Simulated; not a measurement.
# How fast states decay through SrZrO3, part 2 of 2

Wanted: the complex bands of SrZrO3 across its gap.

PBE DFT, plane waves, PAW files (the session's first sound run).

So far, gap on path (eV): step 2 (band edges, PBE) 3.33; step 7 (PBE norm-conserving, cutoff 1240 eV) 3.33.

### Step 8. Complex bands at another level, cutoff 1240 eV

This step: PBE DFT, plane waves, norm-conserving files; complex bands by layer matching along the plane's normal.

The complex bands at that level, over its own gap, at (0, 0) and (0, -0.5).

Input file input.yaml:

```yaml
crystal:
  lattice:
    - [4.176861, 0.0, 0.0]
    - [0.0, 4.274988, 0.0]
    - [0.0, 0.0, 4.176861]
  atoms:
    - { symbol: Sr, position: [0.5, 0.441016, 0.5] }
    - { symbol: Zr, position: [0.0, 0.995401, 0.0] }
    - { symbol: O, position: [0.0, 0.520998, 0.0] }
    - { symbol: O, position: [0.0, 0.049292, 0.5] }
    - { symbol: O, position: [0.5, 0.049292, 0.0] }
kpoints:
  mp_grid: { grid: [6, 5, 6] }
scf:
  occupations: { method: fixed }
hamiltonian:
  xc: pbe
  pseudopotentials: { kind: nc }
output:
  eigenvalues: true
  transmission:
    leads: [[0, 0]]
    kpoints: [[0.0, 0.0], [0.0, -0.5]]
    e_range: [-1.0, 4.33]
    de: 0.11
```

On the command line:

```console
> dft run input.yaml --threads 2 --pin off --max-ram 4096MiB --backend cpu --events-out ev --progress --plain --runs-dir out
```

Wall time 5.2 min (2 threads of Intel Xeon 6975P-C (Granite Rapids), shared host); peak memory 1.7 GiB; 7.3 min of CPU time.

This step gave:

```
decay constant at the filling level, zone centre          : 0.3414 Å⁻¹
decay constant at the filling level, slowest listed point : 0.3279 Å⁻¹
```

K parallel (0, 0); values up to 1.5 1/Å, a degenerate pair printed once or twice; energies at which all values exceed this have no row. The Im kz of the slowest decaying states by energy, zero at the highest filled level on the SCF mesh:

```csv
energy (eV),decay 1 (Å⁻¹),decay 2 (Å⁻¹),decay 3 (Å⁻¹),decay 4 (Å⁻¹)
-1.00,0.156,0.304,0.756,0.767
-0.78,0.226,0.255,0.322,0.674
-0.45,0.0336,0.0803,0.321,0.367
-0.23,0.116,0.241,0.395,0.557
-0.01,0.222,0.292,0.414,0.568
0.10,0.247,0.309,0.421,0.574
0.32,0.280,0.332,0.433,0.585
0.54,0.303,0.346,0.441,0.593
0.87,0.325,0.357,0.447,0.600
1.09,0.334,0.358,0.448,0.602
1.42,0.343,0.354,0.445,0.600
1.64,0.345,0.346,0.440,0.597
1.86,0.335,0.345,0.433,0.592
2.19,0.312,0.340,0.419,0.581
2.41,0.291,0.335,0.406,0.572
2.74,0.249,0.321,0.382,0.556
2.96,0.210,0.307,0.363,0.543
3.18,0.153,0.290,0.341,0.529
3.51,0.252,0.300,0.503,0.603
3.73,0.211,0.268,0.400,0.483
4.06,0.153,0.238,0.449,0.563
4.28,0.0879,0.184,0.255,0.422
```

K parallel (0, -0.5); values up to 1.5 1/Å, a degenerate pair printed once or twice; energies at which all values exceed this have no row. Im kz of the slowest decaying states against energy, zero at the highest filled level on the SCF mesh:

```csv
energy (eV),decay 1 (Å⁻¹),decay 2 (Å⁻¹),decay 3 (Å⁻¹),decay 4 (Å⁻¹)
-1.00,0.349,0.441,0.637,0.802
-0.78,0.00466,0.442,0.525,0.526
-0.45,0.532,0.612,0.811,1.03
-0.23,0.0984,0.202,0.576,0.648
-0.01,0.160,0.292,0.612,0.674
0.10,0.105,0.181,0.316,0.628
0.32,0.215,0.311,0.347,0.651
0.54,0.242,0.366,0.494,0.617
0.87,0.273,0.380,0.582,0.730
1.09,0.290,0.383,0.589,0.737
1.42,0.311,0.380,0.595,0.745
1.64,0.323,0.374,0.596,0.747
1.86,0.333,0.365,0.595,0.749
2.19,0.346,0.346,0.590,0.748
2.41,0.329,0.353,0.584,0.747
2.74,0.295,0.362,0.573,0.742
2.96,0.266,0.368,0.563,0.737
3.18,0.229,0.372,0.551,0.732
3.51,0.146,0.377,0.531,0.722
3.73,0.380,0.514,0.713,0.724
4.06,0.384,0.485,0.699,0.705
4.28,0.386,0.462,0.689,0.689
```

At the listed wavevectors the last open channel is at -0.01 eV and the next at +3.40 eV on the grid. At +1.75 eV, the grid energy nearest the filling level (the middle of the gap on the SCF mesh), the slowest state at the listed wavevectors decays with κ = 0.328 Å⁻¹, its amplitude falling by e over 3.0 Å; the first such run, plane (100), gave 0.328 Å⁻¹ over as many of its listed wavevectors.

### Step 9. A repeat with changed settings

This step: PBE DFT, plane waves, PAW files; complex bands by layer matching along the plane's normal; changed: crystal.symmetry = {"detect": false}, hamiltonian.pseudopotentials = {"kind": "nc"}, scf.eigensolver.kind = "davidson".

This run repeats an earlier one, its twin (the complex run, plane (100)), with three settings changed (crystal.symmetry.detect, scf.eigensolver.kind, hamiltonian.pseudopotentials.kind; files written aside). It is meant to test whether the numerical route changes the result or only the time and how much rests on the atomic datasets. Where the input is shown as a difference, that is against the step before, not the twin.

Edit input.yaml of step 8 so:

```diff
@@ -11,2 +11,3 @@
     - { symbol: O, position: [0.5, 0.049292, 0.0] }
+  symmetry: { detect: false }
 kpoints:
@@ -15,2 +16,3 @@
   occupations: { method: fixed }
+  eigensolver: { kind: davidson }
 hamiltonian:
@@ -22,3 +24,3 @@
     leads: [[0, 0]]
-    kpoints: [[0.0, 0.0], [0.0, -0.5]]
+    kpoints: [[0.0, 0.0], [0.0, -0.5], [-0.5, -0.5]]
     e_range: [-1.0, 4.33]
```

Elapsed: 7.2 min, on 2 threads; peak memory 1.8 GiB; 11 min of CPU time.

K parallel (0, 0); values up to 1.5 1/Å, a degenerate pair printed once or twice; energies at which all values exceed this have no row. The Im kz of the slowest decaying states by energy, zero at the highest filled level on the SCF mesh:

```csv
energy (eV),decay 1 (Å⁻¹),decay 2 (Å⁻¹),decay 3 (Å⁻¹),decay 4 (Å⁻¹)
-1.00,0.156,0.304,0.756,0.767
-0.78,0.226,0.255,0.322,0.674
-0.56,0.345,0.419,0.433,0.658
-0.34,0.0615,0.195,0.383,0.560
-0.12,0.186,0.271,0.405,0.561
-0.01,0.222,0.292,0.414,0.568
0.10,0.247,0.309,0.421,0.574
0.32,0.280,0.332,0.433,0.585
0.43,0.293,0.340,0.437,0.590
0.65,0.311,0.351,0.444,0.596
0.87,0.325,0.357,0.447,0.600
1.09,0.334,0.358,0.448,0.602
1.31,0.341,0.356,0.447,0.601
1.53,0.344,0.351,0.443,0.599
1.75,0.341,0.345,0.437,0.595
1.97,0.329,0.344,0.429,0.589
2.19,0.312,0.340,0.419,0.581
2.41,0.291,0.335,0.406,0.572
2.63,0.265,0.326,0.391,0.562
2.85,0.231,0.314,0.373,0.550
2.96,0.210,0.307,0.363,0.543
3.18,0.153,0.290,0.341,0.529
3.40,0.267,0.315,0.512,0.614
3.62,0.234,0.284,0.494,0.497
3.84,0.178,0.251,0.284,0.473
4.06,0.153,0.238,0.449,0.563
4.28,0.088,0.184,0.255,0.422
```

K parallel (0, -0.5); values up to 1.5 1/Å, a degenerate pair printed once or twice; energies at which all values exceed this have no row. Im kz of the slowest decaying states against energy, zero at the highest filled level on the SCF mesh:

```csv
energy (eV),decay 1 (Å⁻¹),decay 2 (Å⁻¹),decay 3 (Å⁻¹),decay 4 (Å⁻¹)
-1.0000,0.349,0.441,0.637,0.802
-0.7800,0.00467,0.442,0.525,0.526
-0.4500,0.532,0.612,0.811,1.03
-0.2300,0.0984,0.202,0.576,0.648
-0.0100,0.160,0.292,0.612,0.674
0.2100,0.199,0.226,0.334,0.641
0.5400,0.242,0.366,0.494,0.617
0.7600,0.263,0.376,0.578,0.726
0.9800,0.282,0.382,0.586,0.734
1.2000,0.297,0.383,0.592,0.740
1.5300,0.317,0.378,0.596,0.746
1.7500,0.328,0.370,0.596,0.748
1.9700,0.337,0.360,0.594,0.749
2.3000,0.338,0.350,0.587,0.748
2.5200,0.319,0.356,0.581,0.745
2.7400,0.295,0.362,0.573,0.742
2.9600,0.266,0.368,0.563,0.737
3.2900,0.206,0.374,0.545,0.729
3.5100,0.146,0.377,0.531,0.722
3.7300,0.380,0.514,0.714,0.724
3.9500,0.383,0.495,0.704,0.712
4.2800,0.386,0.462,0.689,0.689
```

K parallel (-0.5, -0.5); values up to 1.5 1/Å, a degenerate pair printed once or twice; energies at which all values exceed this have no row. The Im kz of the slowest decaying states by energy, zero at the highest filled level on the SCF mesh:

```csv
energy (eV),decay 1 (Å⁻¹),decay 2 (Å⁻¹),decay 3 (Å⁻¹),decay 4 (Å⁻¹)
-1.00,0.0268,0.596,0.914,1.01
-0.78,0.611,0.907,0.977,1.22
-0.45,0.123,0.629,0.892,0.907
-0.23,0.175,0.639,0.833,0.880
-0.01,0.124,0.212,0.648,0.662
0.10,0.111,0.222,0.227,0.505
0.32,0.253,0.274,0.315,0.657
0.54,0.275,0.373,0.385,0.662
0.87,0.303,0.465,0.497,0.668
1.09,0.318,0.508,0.598,0.669
1.42,0.338,0.561,0.667,0.670
1.64,0.350,0.591,0.669,0.677
1.86,0.361,0.617,0.665,0.685
2.19,0.375,0.653,0.693,0.906
2.41,0.383,0.658,0.696,0.888
2.74,0.396,0.661,0.697,0.860
2.96,0.404,0.659,0.696,0.840
3.18,0.412,0.656,0.692,0.819
3.51,0.428,0.647,0.681,0.783
3.73,0.443,0.629,0.648,0.670
4.06,0.512,0.554,0.605,0.640
4.28,0.500,0.588,0.630,0.631
```

The least decay constant is 0.328 Å⁻¹ against 0.328 Å⁻¹ in the twin: no change within 1 %, at 15 times the CPU time.

### Step 10. Outcome

```json
{"band gap": "3.33 eV", "least decay constant at mid-gap, normal to (100)": "0.328 Å⁻¹", "least decay constant at mid-gap, normal to (001)": "0.291 Å⁻¹", "least decay constant on a mesh, normal to (100)": "0.324 Å⁻¹", "least decay constant on a mesh, normal to (001)": "0.288 Å⁻¹", "least decay constant, norm-conserving files": "0.328 Å⁻¹"}
```

In words: With PBE, the slowest decay at the wavevectors tried is κ = 0.291 Å⁻¹, normal to (001). Through such a film the transmission near mid-gap falls as exp(−2κd), a factor of ten every 4.0 Å. The directions tried decay at nearly the same rate. A free electron under a barrier of half the gap would need a mass of 0.19 mₑ to decay at this rate. With norm-conserving files the gap goes from 3.33 to 3.33 eV and the decay constant, over the first 2 listed wavevectors, from 0.328 to 0.328 Å⁻¹. A semilocal functional narrows gaps, so real decay constants are likely larger.

[Logs are printed without paths, hosts, clocks, repeated set-up lines and the standing remarks that a program may print on its own settings, such as how far it seeks lower states.]

[Hosts, paths, dates, database ids (printed as entryN), source tags and the programs' standing remarks are cut or masked in the printed files.]
